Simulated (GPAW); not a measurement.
**How little is enough? Convergence of the optics of TePb**

Aim: the cheapest settings that give the static response of TePb within 1 % of the best run.

Main program and level: GPAW 26.7.0; DFT, PBE, plane-wave PAW (GPAW data sets), scalar-relativistic, RPA, optical limit.

**1. The structure**

It takes space group Fm-3m (No. 225, cubic). Conventional cell: a = 6.462 Å, b = 6.462 Å, c = 6.462 Å, α = 90.00°, β = 90.00°, γ = 90.00°. Nearest to Pb lie 6 Te at 3.23 Å. Nearest to Te lie 6 Pb at 3.23 Å. Farther neighbours and most contacts between anions are not listed.

**2. Ground state**

The self-consistent density comes first; it also tells whether there is a gap, which decides the occupations and the need for a Drude term.

The input, gs.py:

```python
from ase import Atoms
from ase.dft.bandgap import bandgap
from gpaw import GPAW, PW, FermiDirac

atoms = Atoms(['Pb', 'Te'],
              cell=[[0.000000000000, 3.231000000000, 3.231000000000],
                    [3.231000000000, 0.000000000000, 3.231000000000],
                    [3.231000000000, 3.231000000000, 0.000000000000]],
              scaled_positions=[[0.000000000000, 0.000000000000, 0.000000000000],
                                [0.500000000000, 0.500000000000, 0.500000000000]],
              pbc=[True, True, True])
atoms.calc = GPAW(mode=PW(500), xc='PBE', kpts={'size': (6, 6, 6), 'gamma': True},
                  occupations=FermiDirac(0.05), maxiter=150, txt='gs.txt')
print('energy (eV)', atoms.get_potential_energy())
print('Fermi level (eV)', atoms.calc.get_fermi_level())
print('valence electrons', atoms.calc.get_number_of_electrons())
print('gap (eV)', bandgap(atoms.calc, output=None)[0])
print('direct gap (eV)', bandgap(atoms.calc, direct=True, output=None)[0])
atoms.calc.write('gs.gpw')
```

Run with:

```sh
$ OMP_NUM_THREADS=1 python gs.py
```

Numbers of over 12 decimals in the logs are rounded to 6 here.

The program printed:

```text
__  _  _
 | _ |_)|_||  |
 |__||  | ||/\| - 26.7.0

Versions:
  Python: 3.12.14
  ASE:    3.29.0
  Numpy:  2.5.5
  Scipy:  1.18.1
  Libxc:  7.0.0

Input parameters:
  mode=PW(ecut=500.0),
  kpts=MonkhorstPack(size=(6, 6, 6), gamma=True),
  maxiter=150,
  occupations=Occupations(name='fermi-dirac', width=0.05, fixmagmom=False),
  xc=XC(name='PBE')

Diagonalizing LCAO Hamiltonian
Converting LCAO to pw mode

[...]
|          2 |       -11.037 |     2.000 |
|          3 |       -11.037 |     2.000 |
[...]
|         11 |         9.720 |     0.000 |
|         12 |         9.720 |     0.000 |

Gap: 0.692 eV
Transition (v -> c):
  (s=0, k=15, n=9, [0.50, 0.50, 0.50]) -> (s=0, k=15, n=10, [0.50, 0.50, 0.50])
No difference between direct/indirect transitions

--- standard output ---
energy (eV) -7.794937
Fermi level (eV) 6.043580
valence electrons 20.0
gap (eV) 0.692173
direct gap (eV) 0.692173
[key lines of the parts left out:]
Converged in 8 steps
Free energy:      -7.794952
dipole moment: (-27.310990, -27.310990, -27.310990)  # |e|*Ang
```

The job ended after 7.2 s (1 thread of Arm Neoverse V1, shared host; peak memory 0.17 GiB).

There is a gap, 0.69 eV on this mesh (points off the mesh can give less), so no carriers' term is needed.

**3. Bands for the response**

At the fixed density, many empty bands are solved on the mesh of the response, since the spectrum sums over them.

The input, nscf.py:

```python
from ase.dft.bandgap import bandgap
from gpaw import GPAW, FermiDirac

calc = GPAW('gs.gpw').fixed_density(kpts={'size': (9, 9, 9), 'gamma': True}, nbands=69, convergence={'bands': 63},
                                    occupations=FermiDirac(0.001), txt='nscf.txt')
print('gap (eV)', bandgap(calc, output=None)[0])
print('direct gap (eV)', bandgap(calc, direct=True, output=None)[0])
print('top band over the Fermi level (eV)', min(calc.get_eigenvalues(kpt=k)[62] for k in range(len(calc.get_ibz_k_points()))) - calc.get_fermi_level())
calc.write('full.gpw', mode='all')
```

Run with:

```sh
$ OMP_NUM_THREADS=1 python nscf.py
```

The program printed:

```text
Diagonalizing LCAO Hamiltonian
Converting LCAO to pw mode
convergence criteria:
- Maximum integral of absolute [eigenst]ate change: 4e-08 eV^2 / valence electron
maximum number of iterations: 150

SCF iterations
|iter     |      energy | eigst |  dens |
|iter:   1||             | +3.98 |       |
|iter:   2||             | +2.75 |       |
|iter:   3||             | +1.65 |       |
[...]
|iter:  22||             | -6.89 |       |
|iter:  23||             | -7.23 |       |
|iter:  24||             | -7.49c|       |
SCF steps: 24
  __  _  _
 | _ |_)|_||  |
 |__||  | ||/\| - 26.7.0

Versions:
  Python: 3.12.14
  ASE:    3.29.0
  Numpy:  2.5.5
  Scipy:  1.18.1
  Libxc:  7.0.0

Input parameters:
  mode=PW(ecut=500.0),
  convergence={'bands': 63},
  gpts=array([24, 24, 24]),
  kpts=MonkhorstPack(size=(9, 9, 9), gamma=True),
  maxiter=150,
  nbands=69,
  occupations=Occupations(name='fermi-dirac', width=0.001, fixmagmom=False),
  parallel={},
  xc=XC(name='PBE')

--- standard output ---
gap (eV) 0.875650
direct gap (eV) 0.875650
top band over the Fermi level (eV) 37.095509
```

The job ended after 2.6 min (1 thread; peak memory 0.25 GiB).

**4. Dielectric function, RPA**

Local fields let the induced charge screen the field inside the cell, which as a rule lowers ε, most along directions where the density is uneven.

The input, df.py:

```python
from gpaw.response.df import DielectricFunction

df = DielectricFunction('full.gpw', frequencies={'type': 'nonlinear', 'domega0': 0.03, 'omega2': 8},
                        ecut=60,
                        eta=0.15,
                        nbands=63,
                        txt='df.txt')
for direction in ['x']:
    df.get_dielectric_function(xc='RPA', direction=direction, filename=f'df_{direction}.csv')
```

Run with:

```sh
$ OMP_NUM_THREADS=1 python df.py
```

The program printed:

```text
Using integrator: PointIntegrator
NonLinearFrequencyDescriptor(from 0.000 to 60.499 eV, 489 points)
Nonperiodic BCs:  [False False False]
Using integrator: PointIntegrator
NonLinearFrequencyDescriptor(from 0.000 to 60.499 eV, 489 points)
Nonperiodic BCs:  [False False False]

Calculating chi0 body with:
    Ground state adapter containing:
    Number of spins: 1
    Number of kpoints: 729
    Number of irreducible kpoints: 35
    Number of completely occupied states: 10
    Number of partially occupied states: 10

    Linear response parametrization:
    q_c: [0.0, 0.0, 0.0]
[...]
Calculating chi0 optical extensions with:
    Ground state adapter containing:
    Number of spins: 1
    Number of kpoints: 729
    Number of irreducible kpoints: 35
    Number of completely occupied states: 10
    Number of partially occupied states: 10

    Linear response parametrization:
    Number of frequency points: 489
    Planewave cutoff: 60.0
    Number of bands: 63
    Number of planewaves: 65
    Broadening (eta): 0.15
Integrating chi0 head and wings.

Symmetries of q_c:
    Direct symmetries (Uq -> q): 48
    Indirect symmetries (TUq -> q): 0
In total 48 allowed symmetries.

35 groups of equivalent kpoints. 95.198903% reduction.

Integral kind: spectral function wings
```

Run time: 15 s. Hardware: 1 thread; peak memory 0.35 GiB.

Sum at mesh points, not converged in k; values under the direct gap are tails of Lorentzian lines. Im ε, E ∥ x against photon energy; read off at these points:

| photon energy (eV) | Im ε, E ∥ x |
| --- | --- |
| 0.00 | 0 |
| 0.50 | 1.28 |
| 1.00 | 5.29 |
| 1.50 | 23.7 |
| 1.91 | 64.2 |
| 2.00 | 58.8 |
| 2.50 | 32.0 |
| 3.00 | 11.5 |
| 3.50 | 7.43 |
| 4.00 | 3.88 |
| 4.50 | 3.03 |
| 5.00 | 1.96 |
| 5.50 | 2.22 |
| 6.00 | 2.89 |
| 6.50 | 2.98 |
| 7.00 | 3.79 |
| 7.50 | 3.16 |
| 8.00 | 2.16 |
| 8.50 | 1.54 |
| 9.00 | 1.58 |
| 9.50 | 1.09 |
| 10.00 | 1.36 |
| 10.50 | 1.01 |
| 11.00 | 1.06 |
| 11.50 | 0.764 |
| 12.00 | 0.729 |
| 12.50 | 0.575 |
| 13.00 | 0.456 |
| 13.50 | 0.575 |
| 14.00 | 0.350 |
| 14.50 | 0.350 |

The Im ε, E ∥ x has its highest peak at 1.91 eV. 

**5. K-mesh of the sum at mesh points**

A plain sum over mesh points converges slowly, because sharp features of the joint density of states are sampled at few places.

df.py, as its differences from that of step 4:

```diff
@@ -5,3 +5,3 @@
                         eta=0.15,
-                        nbands=63,
+                        nbands=43,
                         txt='df.txt')
```

Each run of this series follows a band step on its own mesh, and only the first axis is run.

| k-mesh of the sum at mesh points | electronic dielectric constant ε∞, mean over x, y and z (by symmetry where fewer were run) | against the last (%) | curve against the last (%) | time | memory (GiB) |
| --- | --- | --- | --- | --- | --- |
| 4×4×4 | 41.05 | +52.16 | 45.3 | 24 s | 0.33 |
| 5×5×5 | 27.54 | +2.08 | 27.8 | 29 s | 0.33 |
| 7×7×7 | 26.59 | -1.41 | 16.3 | 53 s | 0.33 |
| 9×9×9 | 26.98 | +0.00 | 0.0 | 2.9 min | 0.35 |

The curve's departure is the area between Im ε of a run and of the last, over the area under the last, as far as both reach. Times are for 1 thread of Arm Neoverse V1, shared host, the bands' step included.

The Im ε has structure finer than the step of the table below, so its rows give means over 0.5 eV, whole bins alone (the curve runs from 0 to 15.0 eV). Peaks (eV: height): 4×4×4 1.25: 68.7, 2.06: 50.1; 7×7×7 2.10: 57.9; 9×9×9 1.91: 64.3.

The runs together. The Im ε by photon energy; means over each step:

| photon energy (eV) | 4×4×4 | 7×7×7 | 9×9×9 |
| --- | --- | --- | --- |
| 0.5 | 7.72 | 1.33 | 1.38 |
| 1.0 | 32.8 | 6.21 | 6.44 |
| 1.5 | 43.3 | 31.3 | 27.6 |
| 2.0 | 42.5 | 46.3 | 54.6 |
| 2.5 | 30.1 | 35.4 | 32.7 |
| 3.0 | 17.1 | 13.5 | 12.2 |
| 3.5 | 8.32 | 6.63 | 7.70 |
| 4.0 | 4.45 | 3.91 | 4.30 |
| 4.5 | 1.39 | 3.01 | 3.01 |
| 5.0 | 1.71 | 2.30 | 2.05 |
| 5.5 | 3.39 | 2.72 | 2.31 |
| 6.0 | 2.48 | 2.54 | 3.10 |
| 6.5 | 2.82 | 3.51 | 3.21 |
| 7.0 | 3.05 | 3.43 | 3.69 |
| 7.5 | 3.74 | 3.11 | 3.01 |
| 8.0 | 2.64 | 1.97 | 2.05 |
| 8.5 | 1.81 | 1.81 | 1.61 |
| 9.0 | 0.983 | 1.31 | 1.58 |
| 9.5 | 1.22 | 1.40 | 1.20 |
| 10.0 | 1.31 | 1.30 | 1.33 |
| 10.5 | 1.39 | 1.03 | 1.07 |
| 11.0 | 0.872 | 1.02 | 1.03 |
| 11.5 | 0.777 | 0.831 | 0.734 |
| 12.0 | 0.500 | 0.612 | 0.733 |
| 12.5 | 0.706 | 0.680 | 0.627 |
| 13.0 | 0.729 | 0.571 | 0.505 |
| 13.5 | 0.441 | 0.536 | 0.555 |
| 14.0 | 0.448 | 0.394 | 0.374 |
| 14.5 | 0.282 | 0.337 | 0.352 |

The last two runs still differ by 1.4 %, so the k-mesh of the sum at mesh points isn't converged to 1 % within this series. The curve still moves by 16 % between the last two runs.

**6. Number of bands**

Each empty band adds transitions at higher energy and a little to the static response.

df.py, as its differences from that of step 5:

```diff
@@ -5,3 +5,3 @@
                         eta=0.15,
-                        nbands=43,
+                        nbands=14,
                         txt='df.txt')
```

The other runs of the series differ from it in this setting alone.

| number of bands | electronic dielectric constant ε∞, mean over x, y and z (by symmetry where fewer were run) | against the last (%) | time | memory (GiB) |
| --- | --- | --- | --- | --- |
| 14 bands | 26.66 | -1.15 | 2.7 min | 0.31 |
| 18 bands | 26.81 | -0.60 | 2.7 min | 0.32 |
| 26 bands | 26.88 | -0.36 | 2.7 min | 0.32 |
| 42 bands | 26.94 | -0.14 | 2.8 min | 0.34 |
| 63 bands | 26.98 | +0.00 | 2.9 min | 0.35 |

Times are for 1 thread of Arm Neoverse V1, shared host, the bands' step included.

The runs together. Im ε against photon energy; read off at these points:

| photon energy (eV) | 14 bands | 26 bands | 63 bands |
| --- | --- | --- | --- |
| 0.00 | 0 | 0 | 0 |
| 0.09 | 0.189 | 0.189 | 0.190 |
| 0.18 | 0.386 | 0.387 | 0.389 |
| 0.27 | 0.600 | 0.602 | 0.605 |
| 0.37 | 0.841 | 0.844 | 0.849 |
| 0.46 | 1.13 | 1.13 | 1.14 |
| 0.56 | 1.48 | 1.48 | 1.49 |
| 0.65 | 1.95 | 1.96 | 1.97 |
| 0.75 | 2.63 | 2.63 | 2.65 |
| 0.85 | 3.57 | 3.57 | 3.6 |
| 0.98 | 4.92 | 4.92 | 4.96 |
| 1.08 | 6.74 | 6.76 | 6.81 |
| 1.18 | 10.5 | 10.5 | 10.6 |
| 1.28 | 17.1 | 17.1 | 17.3 |
| 1.38 | 21.5 | 21.6 | 21.7 |
| 1.49 | 22.7 | 22.9 | 23.0 |
| 1.59 | 30.4 | 30.7 | 30.9 |
| 1.70 | 40.8 | 41.1 | 41.5 |
| 1.80 | 54.0 | 54.7 | 55.1 |
| 1.91 | 63.4 | 64.0 | 64.3 |
| 2.02 | 56.2 | 56.5 | 56.7 |
| 2.13 | 46.9 | 47.3 | 47.4 |
| 2.24 | 47.5 | 47.8 | 47.8 |
| 2.36 | 42.7 | 42.5 | 42.4 |
| 2.47 | 34.7 | 34.3 | 34.2 |
| 2.59 | 27.2 | 26.8 | 26.7 |
| 2.70 | 20.9 | 20.5 | 20.4 |
| 2.82 | 15.3 | 15.0 | 15.0 |
| 2.98 | 12.1 | 11.9 | 11.8 |
| 3.10 | 10.7 | 10.5 | 10.4 |
| 3.22 | 10.1 | 9.97 | 9.93 |
| 3.34 | 9.07 | 8.93 | 8.89 |
| 3.47 | 7.79 | 7.64 | 7.61 |
| 3.59 | 7.31 | 7.13 | 7.11 |
| 3.72 | 6.43 | 6.20 | 6.17 |
| 3.85 | 4.95 | 4.73 | 4.71 |
| 3.98 | 4.12 | 3.93 | 3.92 |
| 4.11 | 4.18 | 4.01 | 3.99 |

From 18 bands on, the result stays within 1 % of the last run, at 94 % of its time.

**7. Local-field cutoff**

This series holds local fields. The dielectric matrix grows with this cutoff, and its cost grows faster.

The input, df.py:

```python
from gpaw.response.df import DielectricFunction

df = DielectricFunction('full.gpw', frequencies={'type': 'nonlinear', 'domega0': 0.03, 'omega2': 8},
                        ecut=10,
                        eta=0.15,
                        nbands=63,
                        txt='df.txt')
for direction in ['x']:
    df.get_dielectric_function(xc='RPA', direction=direction, filename=f'df_{direction}.csv')
```

The other runs of the series differ from it in this setting alone.

| local-field cutoff | electronic dielectric constant ε∞, mean over x, y and z (by symmetry where fewer were run) | against the last (%) | curve against the last (%) | time | memory (GiB) |
| --- | --- | --- | --- | --- | --- |
| 10 eV | 29.18 | +8.44 | 10.5 | 2.8 min | 0.26 |
| 20 eV | 28.1 | +4.44 | 5.6 | 2.8 min | 0.26 |
| 40 eV | 27 | +0.34 | 0.4 | 2.9 min | 0.31 |
| 60 eV | 26.98 | +0.25 | 0.3 | 2.9 min | 0.35 |
| 100 eV | 26.92 | +0.05 | 0.1 | 3 min | 0.88 |
| 150 eV | 26.91 | +0.00 | 0.0 | 3.2 min | 2 |

Times are for 1 thread of Arm Neoverse V1, shared host, the bands' step included.

The runs together. Im ε against photon energy; read off at these points:

| photon energy (eV) | 10 eV | 60 eV | 150 eV |
| --- | --- | --- | --- |
| 0.00 | 0 | 0 | 0 |
| 0.50 | 1.40 | 1.28 | 1.27 |
| 1.00 | 5.85 | 5.29 | 5.27 |
| 1.50 | 26.9 | 23.7 | 23.6 |
| 1.88 | 71.3 | 63.5 | 63.2 |
| 1.91 | 71.2 | 64.2 | 63.9 |
| 2.00 | 63.3 | 58.8 | 58.6 |
| 2.50 | 31.0 | 32.0 | 32.0 |
| 3.00 | 11.2 | 11.5 | 11.5 |
| 3.50 | 7.45 | 7.43 | 7.44 |
| 4.00 | 3.87 | 3.88 | 3.88 |
| 4.50 | 3.09 | 3.03 | 3.04 |
| 5.00 | 2.17 | 1.96 | 1.96 |
| 5.50 | 2.93 | 2.22 | 2.22 |
| 6.00 | 4.13 | 2.89 | 2.89 |
| 6.50 | 4.14 | 2.98 | 2.98 |
| 7.00 | 5.10 | 3.79 | 3.78 |
| 7.50 | 3.34 | 3.16 | 3.17 |
| 8.00 | 2.47 | 2.16 | 2.16 |
| 8.50 | 1.88 | 1.54 | 1.54 |
| 9.00 | 1.95 | 1.58 | 1.58 |
| 9.50 | 1.57 | 1.09 | 1.09 |
| 10.00 | 1.61 | 1.36 | 1.36 |
| 10.50 | 1.07 | 1.01 | 1.01 |
| 11.00 | 1.03 | 1.06 | 1.07 |
| 11.50 | 0.791 | 0.764 | 0.765 |
| 12.00 | 0.839 | 0.729 | 0.730 |
| 12.50 | 0.606 | 0.575 | 0.577 |
| 13.00 | 0.491 | 0.456 | 0.457 |
| 13.50 | 0.557 | 0.575 | 0.577 |
| 14.00 | 0.399 | 0.350 | 0.351 |
| 14.50 | 0.387 | 0.350 | 0.350 |

From 40 eV on, the result stays within 1 % of the last run, at 88 % of its time. The whole curve is within 5 % from 40 eV on. The first run holds no local fields at all, since the cutoff lies under the shortest reciprocal vector.

**8. Summary of results**

```
k-mesh of the sum at mesh points : not converged (26.98, 2.9 min)
number of bands                  : 18 bands (26.81, 2.7 min)
local-field cutoff               : 40 eV (27, 2.9 min)
```

**Reading.** Settings that hold the static response within 1 %: local-field cutoff: 40 eV; number of bands: 18 bands. Not converged here: k-mesh of the sum at mesh points. The static response is most sensitive to the k-mesh of the sum at mesh points, where the cheapest run is off by 52.2 %. For the whole curve within 5 %: local-field cutoff: 40 eV. Converging each setting alone doesn't prove that they hold together. Convergence concerns the numerics only. Excitons and phonon-assisted transitions are missing; PBE gaps are as a rule too small, which pulls the onset down and ε∞ up, while the missing spin-orbit coupling works the other way with such heavy atoms. Spin-orbit coupling is left out although heavy atoms are present. In the base run the sum runs over mesh points 0.19 Å⁻¹ apart with no interpolation, so peaks are partly noise of the mesh; over so small a direct gap single mesh points weigh heavily, so ε∞, n and their changes from run to run can be far off.

[Machine, clock and banner lines and Python warnings are left out of the logs.]

[Logs are printed without paths, hosts, clocks, repeated set-up lines and the standing remarks that a program may print on its own settings, such as how far it seeks lower states.]

[Hosts, paths, dates, database ids (printed as entryN), source tags and the programs' standing remarks are cut or masked in the printed files.]
